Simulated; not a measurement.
# V_Li (+1) in a 81-atom cell of Li2O (Fm-3m), part 2 of 2

One charge state (+1) of a vacancy in Li2O (Fm-3m), run in a cell of 81 host atoms with 1 Li taken out.

Plane-wave PAW DFT, PBEsol; relaxation and single points of a defect supercell at fixed charge in a uniform background.

So far: Starting point; Relaxing the atoms, PBEsol.

### Step 3. Single point on the relaxed structure

Level of this step: plane-wave PAW DFT, PBEsol; single point of a charged defect supercell on the structure relaxed with PBEsol; PAW set soft_1.

The relaxed structure is kept and the sampling changed to a 2×2×2 shifted mesh. This run also reports how far each state near the gap is spread, and the spin density at the nuclei.

The sampling is now a 2×2×2 shifted mesh.

qp1_M2.point/input.yaml reads:

```yaml
crystal:
  checkpoint: "../qp1_M2.relax.run"
  host: checkpoint
total_charge: 1
basis:
  ecutwfc: 420
  xc_grid: 2
hamiltonian:
  xc: pbesol
  pseudopotentials: { kind: paw, paw: { folder: soft_1 }, xc_functional: pbe }
kpoints:
  mp_grid: { grid: [2, 2, 2], shift: [0.5, 0.5, 0.5] }
magnetization:
  spin_polarized: true
  initial_magnetization: 2
  spin_locking: { lock_magnetization: hard }
scf:
  occupations: { method: fermi_dirac, width: 0.01 }
  max_iter: 100
output:
  forces: true
  eigenvalues: true
  charged_corrections:
    epsilon: 2.94
    static_epsilon: 7.44
    defect_position: [0.25, 0.583333, 0.583333]
  eigenstates: { localisation: true }
  populations: true
  efg: {}
checkpoint:
  read: "../qp1_M2.relax.run"
  write: "../qp1_M2.point.run"
  compress: false
  write_wavefunctions: false
  write_every: 100000
```

Started as:

```
$ dft run input.yaml --threads 4 --pin off --max-ram 7536MiB --backend cpu --events-out ev --progress --plain --runs-dir out
```

Numbers of over 12 decimals in the logs are rounded to 6 here.

The log of the run:

```text
[...]
crystal.checkpoint: the structure is that of <dir>, a `relax` run, at its step 5: its result, under pbesol at a charge of 1 e; 80 atoms read, 0 with a starting moment; crystal.structure_sha256 for this input is
[...]
Crystal: 80 atoms, lattice volume = 647.690 Å³
Basis set: ecut = 420 eV, 12627 PW (Γ), exchange–correlation on 144×144×144 points (8 copies of the dense FFT grid, shifted against one another)
Bands: 241, of which v1, the nominal top of the filled ones, is band 160 counted from 1 (159 counted from 0)
Symmetry: 1 space group operations
[...]
k-points: 4 of 8 (time reversal used)
[...]
Stability of the state it starts from, as read at its close in the collinear treatment: not read negative (Ritz values of 1 − χ₀K, real part plus size of imaginary part, from 0.97 to 1.1, by its mixing steps under no symmetry); [...]
Starting moments: Σ|m| = 2 μB on 80 of 80 sites; this step starts from the density that it was given
[...]
iter 1 solved again at ethr=1.74e-5 eV; its pass at ethr=3.10e-3 eV (dr2=5.56e-2 eV) is discarded
[...]
SCF iter  14: F=-25982.992904 eV  HF=-25982.992904 eV  |F-HF|=1.14e-9  |Δ(HF+E_count)|=   1.86e-9  Δρ=5.29e-7 (↑2.93e-7 ↓5.29e-7)  dr2=2.93e-9  dr2_m=3.68e-10  M=2.000 μB ∫|m|=2.217 μB  ethr=2.23e-12  ⟨swp⟩=2.0  Hψ=3240  notcnv=0
SCF 1 converged in 14 iterations: F = -25982.992904 eV  dr2 = 2.93e-9
[...]
SCF converged after 14 iterations
[...]
Magnetization: 2.0000 μB (161.0000 up, 159.0000 down)
Absolute magnetization: 2.2153 μB (∫|ρ↑−ρ↓|, with the PAW one-centre terms)
[...]
Per-site moments (μB) at R_I (Å): [(-8.568774466121473e-6, 0.810004), (-0.000260755, 0.816330), (0.048247, 0.807108), [... 77 left out ...]
Free energy (F): -25982.992904 eV
[...]
Internal energy: -25982.989732 eV  (E = F + TS)
E sigma→0 (E₀):  -25982.991318 eV
Entropy (-TS):   -0.003172 eV (-0.040 meV/atom)
Fermi energy:    2.688851 (↑ 5.413254, ↓ 2.661581) eV
[...]
--- Forces (eV/Å), atoms counted from 1 ---
  atom   1  Li    -0.01402770    -0.00911520    -0.01178607
  atom   2  Li     0.00534924     0.00373339     0.00509392
  [... 13 atoms left out ...]
  atom  16  Li     0.00440125     0.00645873     0.01936751
  [... 5 atoms left out ...]
  atom  22  Li     0.00492592     0.02035296     0.00737178
  [... 2 atoms left out ...]
  atom  25  Li     0.03148176     0.01065489     0.01196507
  atom  26  O     -0.01531727     0.00251285     0.00305157
  [... 13 atoms left out ...]
  atom  40  Li     0.01720024     0.00566680     0.00769284
  [... 2 atoms left out ...]
  atom  43  Li     0.00947704     0.02771085     0.01150894
  atom  44  O      0.00483918    -0.01445076     0.00463595
  [... 4 atoms left out ...]
  atom  49  Li     0.01018696     0.01082870     0.03462161
  atom  50  O      0.00379275     0.00346156    -0.01615185
  [... 2 atoms left out ...]
  atom  53  O     -0.01648505    -0.01461160    -0.01600688
  [... 27 atoms left out ...]
  max |Σ_I F_I| component: 1.21e-6 eV/Å
--- PAW observables at the nuclei: V_zz in 10²¹ V/m², potentials from the cell's mean, atoms counted from 1 ---
  [... 30 lines on atoms farther from the defect left out ...]
  atom  16  Li V_zz =    +0.178662   η = 0.7279   by run symmetry: allowed
            electrostatic potential = -166.775777 V   contact ρ = 93.190489 e/Å³   contact ρ_s (e/Å³): all electrons -0.011591, valence -0.011236
  [... 10 lines on atoms farther from the defect left out ...]
  atom  22  Li V_zz =    +0.177921   η = 0.7247   by run symmetry: allowed
[...]
atom  25  Li V_zz =    +0.193320   η = 0.8001   by run symmetry: allowed
[...]
atom  26  O  V_zz =    +0.337686   η = 0.2239   by run symmetry: allowed
[...]
atom  40  Li V_zz =    +0.179306   η = 0.7308   by run symmetry: allowed
[...]
atom  43  Li V_zz =    +0.191821   η = 0.7958   by run symmetry: allowed
[...]
atom  44  O  V_zz =    +0.336541   η = 0.2609   by run symmetry: allowed
[...]
atom  49  Li V_zz =    +0.194497   η = 0.8038   by run symmetry: allowed
[...]
atom  50  O  V_zz =    +0.312884   η = 0.2395   by run symmetry: allowed
[...]
atom  53  O  V_zz =    +0.221828   η = 0.0521   by run symmetry: allowed
[...]
--- Charged-cell corrections in eV (Makov–Payne, q = +1.000 e, ε = 2.940 of the electrons, 7.440 with the ions) ---
[...]
E_corr1          = +0.817507  (monopole, q²α_M/2εL)
  F Makov-Payne    = n/a  (the rows are of the electrons' constant alone; dft place-levels tells what screens the charge)
[...]
--- Band table (eV; the first three rows and the last of 8) ---
[...]
[... further k-points left out ...]
--- Löwdin populations: 80 sites ---
  site symbol       q [e]    m [muB]
     0     Li      2.2791    -0.0022
     1     Li      2.2787    -0.0020
  [... 13 atoms left out ...]
    15     Li      2.2733    -0.0031
  [... 5 atoms left out ...]
    21     Li      2.2733    -0.0031
  [... 2 atoms left out ...]
    24     Li      2.2729    -0.0031
    25      O      7.2151     0.1290
  [... 13 atoms left out ...]
    39     Li      2.2732    -0.0031
  [... 2 atoms left out ...]
    42     Li      2.2729    -0.0031
    43      O      7.2150     0.1291
  [... 4 atoms left out ...]
    48     Li      2.2729    -0.0031
    49      O      7.2152     0.1288
  [... 2 atoms left out ...]
    52      O      7.2200     0.1220
  [... 27 atoms left out ...]
  spilling = 0.012712 (of n_electrons = 320.000000)
```

Run time: 1.8 min. Hardware: 4 threads of Intel Xeon 6975P-C (Granite Rapids), shared host; peak memory 3.5 GiB; 6.4 min of CPU time.

In the SCF lines HF is the Harris–Foulkes energy and dr2 the Hartree energy of the density residual, in eV; the loop may stop once dr2 is under the threshold and the program's other checks hold. Hψ counts applications of the Hamiltonian.

Under PBEsol at a 2×2×2 shifted mesh the largest force component on this structure is 0.04 eV/Å.

From eigenstates.tsv, first k-point; energies on the run's zero. The participation number counts the atoms that a state is spread over, of 80; bands count from 0.

| spin | band | energy (eV) | occupation | participation | largest share on | share |
| --- | --- | --- | --- | --- | --- | --- |
| down | 153 | 2.512 | 1.00 | 19.9 | O53 | 0.15 |
| down | 154 | 2.522 | 1.00 | 24.7 | O50 | 0.10 |
| down | 155 | 2.522 | 1.00 | 24.5 | O26 | 0.09 |
| down | 156 | 2.589 | 1.00 | 30.4 | O53 | 0.09 |
| down | 157 | 2.616 | 0.99 | 25.9 | O50 | 0.11 |
| down | 158 | 2.617 | 0.99 | 25.9 | O26 | 0.10 |
| down | 159 | 2.803 | 0.00 | 31.9 | O50 | 0.06 |
| down | 160 | 2.804 | 0.00 | 31.9 | O26 | 0.06 |
| down | 161 | 8.409 | 0.00 | 77.3 | Li49 | 0.02 |
| down | 162 | 8.492 | 0.00 | 73.6 | Li54 | 0.02 |
| down | 163 | 8.556 | 0.00 | 74.2 | Li49 | 0.02 |
| up | 155 | 2.408 | 1.00 | 26.0 | O26 | 0.10 |
| up | 156 | 2.477 | 1.00 | 35.4 | O56 | 0.04 |
| up | 157 | 2.495 | 1.00 | 31.9 | O50 | 0.07 |
| up | 158 | 2.496 | 1.00 | 31.9 | O26 | 0.07 |
| up | 159 | 2.688 | 1.00 | 33.7 | O20 | 0.04 |
| up | 160 | 2.689 | 1.00 | 33.7 | O77 | 0.04 |
| up | 161 | 8.401 | 0.00 | 77.1 | Li49 | 0.02 |
| up | 162 | 8.492 | 0.00 | 73.6 | Li54 | 0.02 |
| up | 163 | 8.556 | 0.00 | 74.2 | Li49 | 0.02 |
| up | 164 | 8.557 | 0.00 | 74.2 | Li43 | 0.02 |
| up | 165 | 8.999 | 0.00 | 71.4 | Li40 | 0.03 |

Under PBEsol at the first k-point of a 2×2×2 shifted mesh, the highest filled state is spin up, spread over 34 of 80 atoms, and the lowest empty one, 0.11 eV above it, is spin down, spread over 32 of 80 atoms.

Valence electrons by atom (Löwdin), nearest atoms first, with the excess over far atoms of the same element, which can also hold differences between inequivalent host sites (the log counts sites from 0):

| atom | distance from the centre (Å) | electrons | excess |
| --- | --- | --- | --- |
| Li49 | 2.06 | 2.273 | -0.006 |
| Li25 | 2.06 | 2.273 | -0.006 |
| Li43 | 2.07 | 2.273 | -0.006 |
| Li22 | 2.08 | 2.273 | -0.005 |
| Li40 | 2.08 | 2.273 | -0.005 |
| Li16 | 2.08 | 2.273 | -0.005 |
| O26 | 2.10 | 7.215 | -0.020 |
| O50 | 2.10 | 7.215 | -0.019 |

The largest moments in the atoms' spheres: O44 0.10, O26 0.10, O50 0.10, O53 0.10, O62 0.07, O29 0.07 μB.

Isotropic hyperfine couplings from the contact spin densities (Fermi contact term with core polarisation, no dipolar part), the largest:

| atom | isotope | distance from the centre (Å) | contact spin density (e/Å³) | A (MHz) |
| --- | --- | --- | --- | --- |
| Li34 | 7Li | 4.01 | -0.0131 | -1.7 |
| Li79 | 7Li | 4.00 | -0.0131 | -1.7 |
| Li46 | 7Li | 4.00 | -0.0131 | -1.7 |
| O26 | 17O | 2.10 | 0.0361 | -1.6 |
| O44 | 17O | 2.11 | 0.0361 | -1.6 |
| O50 | 17O | 2.10 | 0.0361 | -1.6 |
| Li52 | 7Li | 4.00 | -0.0124 | -1.6 |
| Li22 | 7Li | 2.08 | -0.0116 | -1.5 |
| Li40 | 7Li | 2.08 | -0.0116 | -1.5 |
| Li16 | 7Li | 2.08 | -0.0116 | -1.5 |

From the caveats of place-levels on the PBEsol run of this state at a 2×2×2 shifted mesh, each cut to its opening words:

- charge +1 (2 μB): how wide its charge is, is not read beside other atoms or cores, and a band state would take no correction
- charge +1 (2 μB): its displacements don't fall off away from the defect: farther atoms stand 0.017 Å off the host's places
- charge +1 (2 μB): its moments are held at its close (magnetization.spin_locking), by a field of 0.014 eV a Bohr magneton, and its energy and levels are of the state that this [...]

### Step 4. Outcome

| Quantity | Value |
| --- | --- |
| charge | +1 |
| total moment | 2.00 μB, locked in the input |
| energy gained in the first finished relaxation of this state as set up | 1.28 eV, from the randomly displaced start |
| largest displacement from the ideal sites | 0.23 Å |
| atoms nearest to the centre | Li 2.06, Li 2.06, Li 2.07, Li 2.08, Li 2.08, Li 2.08, O 2.10, O 2.10, O 2.11, O 2.11 Å |
| highest filled state at the first k-point | spin up, spread over 34 of 80 atoms |
| lowest empty state at the first k-point | 0.11 eV above it, spin down, spread over 32 of 80 atoms |
| largest moment in an atom's sphere | 0.10 μB on O44; 3 others come within a tenth of that |

In words: At charge +1 the cell relaxes by 1.28 eV from its start (a figure that depends in part on that start) in its first finished relaxation; after the last one (PBEsol) atoms stand up to 0.23 Å from the ideal sites; at the first k-point the highest filled state is spread over 34 of 80 atoms and the lowest empty one lies 0.11 eV above it. place-levels (PBEsol) holds charge +1 at 0 μB (lowest) and 2 μB (0.01 eV over the lowest), and puts (+1/0) at 0.00 eV (with band filling) above the valence top, with a gap of 4.88 eV. The energy fell by 1.281 eV from the randomly displaced start; against the sites as typed, Li49 ends farthest off, by 0.23 Å, once the mean shift is taken out. Under PBEsol the spin or a carrier reads as spread out; as far as it is, those hyperfine couplings shrink as the cell grows and aren't those of a centre alone. What this leaves open: PBEsol makes the gap too small and tends to spread out bound carriers.

[Logs are printed without paths, hosts, clocks, repeated set-up lines and the standing remarks that a program may print on its own settings, such as how far it seeks lower states.]

[Hosts, paths, dates, database ids (printed as entryN), source tags and the programs' standing remarks are cut or masked in the printed files.]

[A defect's name tells the site on which it was built; relaxed atoms can leave that site.]

[For some hosts the program warned that the k-mesh of the response run may be too coarse for force constants and the static dielectric constant; such warnings are not shown here.]
